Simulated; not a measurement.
# HfC (Fm-3m): mode 4 T1u against volume, fitted and tested on a withheld row

The database entry behind the starting cell differs from later determinations by our own check (about 0.2 % long), so it need not match the best structure at ambient conditions.

System: HfC (Fm-3m), 1 C and 1 Hf in the cell. From the study “Phonons of HfC (Fm-3m) against volume”.

Method: DFT PBEsol, scalar-relativistic, plane waves, PAW; PAW set soft_1. Settings shared by all rows: cutoff 420 eV, 16×16×16 k-mesh. These are harmonic frequencies at zero temperature: anharmonic shifts, linewidths and thermal expansion are left out. Spin-orbit coupling is left out, which can matter for the heavy elements here. The PAW files were made for PBE; the program adapts parts of them to the functional of the run, but their partial waves stay those of PBE, an approximation that was not tested in this session. Only the zone centre was solved, so an instability at another wavevector cannot show here.

Each mode is tracked from rest by its pattern, and modes that stay within 0.3 cm⁻¹ of each other stand once; shape and atoms are relaxed in each cell where symmetry leaves them free; all runs use 16×16×16 k points and Methfessel-Paxton smearing of 0.2 eV.

Results; the value marked ? is withheld:

```
volume (Å³/atom)  mode 4 T1u (cm⁻¹)
          11.002              554.0
          11.246                  ?
           11.49              512.1
          11.735              491.6
          11.979              471.8
          12.102              462.1
          12.224              452.6
          12.468              434.0
          12.713              416.0
          12.957              398.4
```

Choose a law, fit it, and give the withheld mode 4 T1u (volume = 11.246 Å³/atom).

**Law.** A mode obeys ln ω = const − γ ln V where its Grüneisen parameter γ is constant; over this range γ drifts, so a cubic in u = ln(V/12.102) is fitted. In symbols, ln ω = c0 + c1 u + c2 u² + c3 u³, with mode 4 T1u in cm⁻¹.

**Fit.** Least squares on 9 rows gives c0 = 6.1358, c1 = -2.0599, c2 = -1.6339 and c3 = 0.075358.

```
volume (Å³/atom)    ln ω  computed     fit  computed − fit
          11.002  6.3172     554.0  554.02           -0.02
           11.49  6.2385     512.1  511.98            0.12
          11.735  6.1977     491.6  491.61           -0.01
          11.979  6.1566     471.8  471.86           -0.06
          12.102  6.1358     462.1  462.11           -0.01
          12.224  6.1150     452.6  452.58            0.02
          12.468  6.0730     434.0  433.97            0.03
          12.713  6.0307     416.0  415.88            0.12
          12.957  5.9875     398.4  398.45           -0.05
```

At u = 0 the slope gives γ = −c1 = 2.06, and γ changes by −2 c2 = 3.27 per unit of ln V.

**Prediction.** At volume = 11.246 Å³/atom, the fit gives ln ω = 6.2781, so the law predicts 532.77 cm⁻¹. The computed value is 532.9 cm⁻¹, 0.13 above the prediction (under 0.1 % of it). The row lies between fitted rows, so this is an interpolation.

Wall times in the study that this comes from, which may hold more runs than are used here (PBEsol, HfC, 2 atoms, k-mesh 16×16×16, cutoff 420 eV), all on 4 threads of AMD EPYC 7B13 (Zen 3), shared host:

| run | runs | wall time |
| --- | --- | --- |
| cell relaxation | 2 | 3.9 to 5.7 s each |
| DFPT phonons | 10 | 11 to 12 s each |
| SCF | 9 | 1.1 to 1.2 s each |

[Logs are printed without paths, hosts, clocks, repeated set-up lines and the standing remarks that a program may print on its own settings, such as how far it seeks lower states.]

[Hosts, paths, dates, database ids (printed as entryN), source tags and the programs' standing remarks are cut or masked in the printed files.]
